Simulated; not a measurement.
## Formation energy and levels of the antisite Mg_Sc in MgSc2S4 (Fd-3m)

Aim: at which Fermi levels does Mg_Sc in MgSc2S4 (Fd-3m) change its charge? The model is a cell of 56 host atoms with 1 Sc taken out and 1 Mg put in.

Method: place-levels on PBEsol runs: charge-transition levels and formation energies with image-charge correction and potential alignment at the atomic sites.

### 1. Starting point

The cell holds 56 atoms: 9 Mg, 15 Sc and 32 S. Cell: a = 10.581 Å, b = 10.581 Å, c = 10.581 Å, α = 90.0°, β = 90.0°, γ = 90.0°. It derives from MgSc2S4 (space group Fd-3m). Nearest the centre at fractional (0.625, 0.375, 0.375): Mg23 at 0.00 Å, S31 at 2.56 Å, S51 at 2.56 Å, S41 at 2.56 Å, S40 at 2.56 Å, S47 at 2.56 Å, S55 at 2.56 Å, Sc13 at 3.74 Å.

Screening for the image-charge correction: ε∞ = 6.61, ε0 = 15.67, from a response run on this crystal (DFPT, PBEsol) at that run's own cell.

The cell's shortest repeat is 10.6 Å.

### 2. Charge states

Levels follow from differences of total energies between charge states, each relaxed by itself.

Each atom starts 0.05 Å or so off its site in a random direction: a symmetric start keeps its symmetry, and would miss off-centre moves and Jahn–Teller distortions. Forces are taken at one point at (¼, ¼, ¼). The cell holds 1 electron more than the neutral one, with a uniform background that keeps it neutral on the whole.

The sampling was tested on the host first: at the k-points planned (1x1x1 shifted 0.25 0.25 0.25) its energy lies 0.000 eV an atom from the dense-mesh value, under the bound of 0.02 eV set for this test; that bounds the host's error, not the defect's.

One of the inputs; charge, spin and start change from state to state.

qm1.relax/input.yaml reads:

```yaml
crystal:
  lattice:
    - [10.58071308, 0.0, 0.0]
    - [0.0, 10.58071308, 0.0]
    - [0.0, 0.0, 10.58071308]
  atoms:
    - { symbol: Mg, position: [0.0, 0.0, 0.0] }
    - { symbol: Mg, position: [0.0, 0.5, 0.5] }
    - { symbol: Mg, position: [0.5, 0.0, 0.5] }
    - { symbol: Mg, position: [0.5, 0.5, 0.0] }
    - { symbol: Mg, position: [0.25, 0.25, 0.25] }
[... 1 atom line left out ...]
    - { symbol: Mg, position: [0.75, 0.25, 0.75] }
    - { symbol: Mg, position: [0.75, 0.75, 0.25] }
[... 2 atom lines left out ...]
    - { symbol: Sc, position: [0.625, 0.125, 0.125] }
    - { symbol: Sc, position: [0.625, 0.625, 0.625] }
    - { symbol: Sc, position: [0.375, 0.375, 0.625] }
[... 1 atom line left out ...]
    - { symbol: Sc, position: [0.875, 0.375, 0.125] }
[... 2 atom lines left out ...]
    - { symbol: Sc, position: [0.375, 0.625, 0.375] }
    - { symbol: Sc, position: [0.875, 0.125, 0.375] }
[... 3 atom lines left out ...]
    - { symbol: Mg, position: [0.625, 0.375, 0.375] }
[... 7 atom lines left out ...]
    - { symbol: S, position: [0.86691722, 0.36691722, 0.36691722] }
[... 3 atom lines left out ...]
    - { symbol: S, position: [0.86691722, 0.13308278, 0.13308278] }
[... 4 atom lines left out ...]
    - { symbol: S, position: [0.61691722, 0.61691722, 0.38308278] }
    - { symbol: S, position: [0.38308278, 0.38308278, 0.38308278] }
[... 5 atom lines left out ...]
    - { symbol: S, position: [0.63308278, 0.36691722, 0.13308278] }
[... 3 atom lines left out ...]
    - { symbol: S, position: [0.63308278, 0.13308278, 0.36691722] }
[... 3 atom lines left out ...]
    - { symbol: S, position: [0.61691722, 0.38308278, 0.61691722] }
    - { symbol: S, position: [0.61691722, 0.88308278, 0.11691722] }
  host:
    repeats: [1, 1, 1]
    atoms:
      - { symbol: Mg, position: [0.0, 0.0, 0.0] }
      - { symbol: Mg, position: [0.0, 0.5, 0.5] }
      # ... 54 more atoms of the perfect host
total_charge: -1
basis:
  ecutwfc: 420
  xc_grid: 2
hamiltonian:
  xc: pbesol
kpoints:
  mp_grid: { grid: [1, 1, 1], shift: [0.25, 0.25, 0.25] }
scf:
  occupations: { method: fixed }
  max_iter: 80
output:
  forces: true
  charged_corrections:
    epsilon: 6.61
    static_epsilon: 15.67
    defect_position: [0.625, 0.375, 0.375]
relax:
  f_tol: 0.02
  max_steps: 80
  random_displacement: { amplitude: 0.05, seed: 7259 }
checkpoint:
  write: "../qm1.relax.run"
  compress: false
  write_wavefunctions: true
  write_every: 100000
```

Started as:

```sh
dft run input.yaml --threads 4 --pin off --max-ram 7536MiB --backend cpu --events-out ev --progress --plain --runs-dir out
```

The relaxed structure is kept and the sampling changed to a 2×2×2 shifted mesh.

The run of this state that the levels use, under PBEsol:

qm1.point/input.yaml reads:

```yaml
crystal:
  checkpoint: "../qm1.relax.run"
  host: checkpoint
total_charge: -1
basis:
  ecutwfc: 420
  xc_grid: 2
hamiltonian:
  xc: pbesol
kpoints:
  mp_grid: { grid: [2, 2, 2], shift: [0.5, 0.5, 0.5] }
scf:
  occupations: { method: fermi_dirac, width: 0.01 }
  max_iter: 80
output:
  forces: true
  eigenvalues: true
  charged_corrections:
    epsilon: 6.61
    static_epsilon: 15.67
    defect_position: [0.625, 0.375, 0.375]
  eigenstates: { localisation: true }
  populations: true
  band_densities: [{ bands: [v1, v1] }, { bands: [c1, c1] }]
  write_density: true
  write_potential: true
  volumetric_format: npy
  elf: true
checkpoint:
  read: "../qm1.relax.run"
  write: "../qm1.point.run"
  compress: false
  write_wavefunctions: false
  write_every: 100000
```

Relaxations under PBEsol at one point at (¼, ¼, ¼); times on 4 threads of Arm Neoverse V2, shared host:

```csv
charge,moment (μB),occupations,outcome,steps,largest displacement against the far atoms (Å),time
−1,0,fixed,converged,4,0.03,56 s
0,1,fixed,converged,8,0.03,4 min
```

Single points under PBEsol at a 2×2×2 shifted mesh; times on 4 threads of Arm Neoverse V2, shared host:

| charge | moment (μB) | occupations | outcome | time |
| --- | --- | --- | --- | --- |
| −1 | 0 | fermi-dirac | converged | 1.7 min |
| 0 | 1 | fermi-dirac | converged | 3.9 min |

Distances (Å) from Mg23 to the nearest atoms after relaxation with PBEsol:

```
charge  moment (μB)      1.      2.      3.      4.      5.      6.
    −1            0  S 2.58  S 2.58  S 2.58  S 2.59  S 2.59  S 2.59
     0            1  S 2.58  S 2.58  S 2.58  S 2.58  S 2.59  S 2.59
```

### 3. Levels against the band edges, PBEsol

A charged cell interacts with its images and the background, and its potential has another zero than the host's. place-levels removes the first by a point-charge model, screened by the static dielectric constant since the ions have relaxed around the charge, and the second by comparing potentials at atoms far from the defect.

The host is a run of the defect-free crystal in the same cutoffs, grids and k-points, so that basis and sampling errors cancel in part in the differences. Its band edges come from a run of the primitive cell that searches the zone for them. Chemical potentials are energies per atom of Sc (hcp) and Mg (hcp), run with the same functional and cutoff.

levels.point.yaml reads:

```yaml
host:
  run: host.point.run
  levels_from: { run: edges.point.run }
states: [qm1.point.run, q0_M1.point.run]
geometry_from:
  qm1.point.run: qm1.relax.run
  q0_M1.point.run: q0_M1.relax.run
  host.point.run: host.relax.run
chemical_potentials:
  Sc:
    energy: -2111.368618
    dataset: <sha256 of the dataset>
  Mg:
    energy: -1912.053531
    dataset: "<sha256 of the dataset>"
epsilon: 6.61
static_epsilon: 15.67
vertical:
  - { from: qm1.point.run, to: qm1.point_neutral.run }
```

Started as:

```sh
dft place-levels levels.point.yaml -- --threads 4 --pin off --max-ram 7536MiB
```

Numbers of over 12 decimals in the logs are rounded to 6 here.

The log of the run:

```text
[... repeated set-up lines and file paths are left out, and long positions are rounded to six places ...]
(0/-1) 0.005 eV above the valence edge, 1.458 eV under the conduction edge
formation energy of charge 0: +3.228 eV with the Fermi level at the valence edge
formation energy of charge -1: +3.234 eV with the Fermi level at the valence edge
vertical -1 to 0: no energy, since no alignment is typed
  the change from vertical[0].from (qm1.point.run) to vertical[0].to (qm1.point_neutral.run): by its potential at epsilon 6.61 it stands at 0.625 0.375 0.376, with an rms radius of about 7.4 Å (4.3 4.3 4.3 Å across the planes of the cell's vectors); [...]
  edges by pbesol of host.levels_from (edges.point.run), its mesh sampled to repeats of 37.41 Å (the valence edge +0.133 eV and the conduction edge -0.382 eV from those of the host's own run), gap 1.464 eV; the host is sampled to repeats of 29.93 Å
  the defect's cells are sampled to repeats of 29.93 Å, like sampling
  charge 0: +0.000 eV for its dipole among its images, +0.000 omitted
  states[1] (q0_M1.point.run): levels filled in part (TS 0.013 eV): its energy is of no whole electron's
  charge -1: -77288.6551 eV with its correction of +0.211 eV, at epsilon 15.67, aligned at sites: -0.0873 eV, mean over 29 atomic sites at or beyond 5.29 Å from the defect at [0.6250, 0.3750, 0.3750], with +0.000000 for the charge's moments and without [...]
  of states[0] (qm1.point.run): how wide its charge is, is not read beside other atoms or cores, and a band state would take no correction. [...]
  of vertical[0].from (qm1.point.run): it parts from the run at its places by a charge that spreads by about 4.3 Å along one vector (1.8 Å or more is wide), by its potential at epsilon 6.61, taken for that of held ions (one typed too small widens it), where [...]
  vertical[0].to (qm1.point_neutral.run): levels filled in part (TS 0.013 eV): its energy is of no whole electron's
```

The job ended after 0.21 s (4 threads of Arm Neoverse V2, shared host).

Levels between the charges placed, in eV above the valence top:

```
        gap (eV)  (0/−1)
PBEsol      1.46    0.01
```

Corrections by state:

```csv
charge,moment (μB),image terms and alignment (eV),band filling (eV),ε used,"over the lowest of its charge, as the program ranks them, band filling apart (eV)"
0,1.0,0.000,-,-,0.000
−1,0.0,0.211,-,15.67,0.000
```

The charged structures listed were also run neutral, and place-levels reads from each pair, by the potential or the spins, how wide the charge is by which they differ; that can be the carrier of either run.

| charge | rms radius (Å) | spread where it is widest against the cell (Å) | wide from (Å) | reading |
| --- | --- | --- | --- | --- |
| −1 | 7.4 | 4.27 | 1.83 | wide |

The neutral runs of these pairs need not share the spin of the lowest neutral state, and very wide values only mean spread over the cell.

From the program's caveats on the states, each cut to its opening words:

- charge −1: how wide its charge is, is not read beside other atoms or cores, and a band state would take no correction

Chemical potentials of the elements' reference phases, run alike. Formation energy by charge state (elemental references; gap 1.46 eV):

| charge | at valence top (eV) | at conduction bottom (eV) | correction included (eV) |
| --- | --- | --- | --- |
| 0 | 3.23 | 3.23 | 0.00 |
| −1 | 3.23 | 1.77 | 0.21 |

| Fermi level (eV) | lowest formation energy (eV) |
| --- | --- |
| 0.00 | 3.23 |
| 0.13 | 3.10 |
| 0.27 | 2.97 |
| 0.40 | 2.83 |
| 0.53 | 2.70 |
| 0.66 | 2.57 |
| 0.80 | 2.43 |
| 0.93 | 2.30 |
| 1.06 | 2.17 |
| 1.20 | 2.04 |
| 1.33 | 1.90 |
| 1.46 | 1.77 |

### 4. Effect of the sampling

The relaxations' own energies give the levels at their sampling, for comparison.

levels.relax_mesh.yaml reads:

```yaml
host:
  run: host.relax.run
  levels_from: { run: edges.relax.run }
states: [qm1.relax.run, q0_M1.relax.run]
chemical_potentials:
  Sc:
    energy: -2111.368618
    dataset: <sha256 of the dataset>
  Mg:
    energy: -1912.053531
    dataset: "<sha256 of the dataset>"
```

Started as:

```sh
dft place-levels levels.relax_mesh.yaml -- --threads 4 --pin off --max-ram 7536MiB
```

The log of the run:

```text
(0/-1) 0.000 eV above the valence edge (-0.006 eV without the band-filling correction), 1.464 eV under the conduction edge
formation energy of charge 0: +3.222 eV with the Fermi level at the valence edge
formation energy of charge -1: +3.222 eV with the Fermi level at the valence edge
  edges by pbesol of host.levels_from (edges.relax.run), its mesh sampled to repeats of 37.41 Å (the valence edge +0.132 eV and the conduction edge -0.382 eV from those of the host's own run), gap 1.464 eV; the host is sampled to repeats of 14.96 Å
[... the lines on each state left out ...]
```

Elapsed: 0.09 s, on 4 threads.

Levels between neighbouring charges, in eV above the valence top:

```
                        gap (eV)  (0/−1)
one point at (¼, ¼, ¼)      1.46    0.00
  a 2×2×2 shifted mesh      1.46    0.01
```

Going from one point at (¼, ¼, ¼) to a 2×2×2 shifted mesh moves formation energies against the elements by up to 0.01 eV; band-filling terms, which differ between samplings, are in these energies.

### 5. What came out

```yaml
gap_of_the_host: 1.46 eV (PBEsol)
level_0_minus_1: 0.01 eV above the valence top
lowest_of_the_charges_placed_just_above_the_valence_top_0p02_ev: −1
lowest_of_the_charges_placed_just_below_the_conduction_bottom_0p02_ev: −1
lowest_formation_energy_at_mid_gap_of_the_charges_run_elemental_references: 2.50 eV
```

In words: Of the charges placed (−1 and 0), −1 is the lowest from 0.02 eV above the valence top to 0.02 eV below the conduction bottom, a gap of 1.46 eV. (0/−1) lies 0.01 eV from a band edge, less than the doubt on such levels. Charges above 0 and below −1 were not placed, so these runs say nothing of levels that involve them. States placed: 0 at 1 μB; −1 at 0 μB. Other spin states or structures, where not listed, weren't placed. Going from one point at (¼, ¼, ¼) to a 2×2×2 shifted mesh moves formation energies against the elements by up to 0.01 eV; band-filling terms, which differ between samplings, are in these energies. Keep in mind: PBEsol makes the gap too small and tends to spread out bound carriers.

[Logs are printed without paths, hosts, clocks, repeated set-up lines and the standing remarks that a program may print on its own settings, such as how far it seeks lower states.]

[Hosts, paths, dates, database ids (printed as entryN), source tags and the programs' standing remarks are cut or masked in the printed files.]

[Where a table of states has a column of steps, it counts the stored structures, which are thinned; the runs took as many ionic steps or more.]

[A defect's name tells the site on which it was built; relaxed atoms can leave that site.]

[For some hosts the program warned that the k-mesh of the response run may be too coarse for force constants and the static dielectric constant; such warnings are not shown here.]
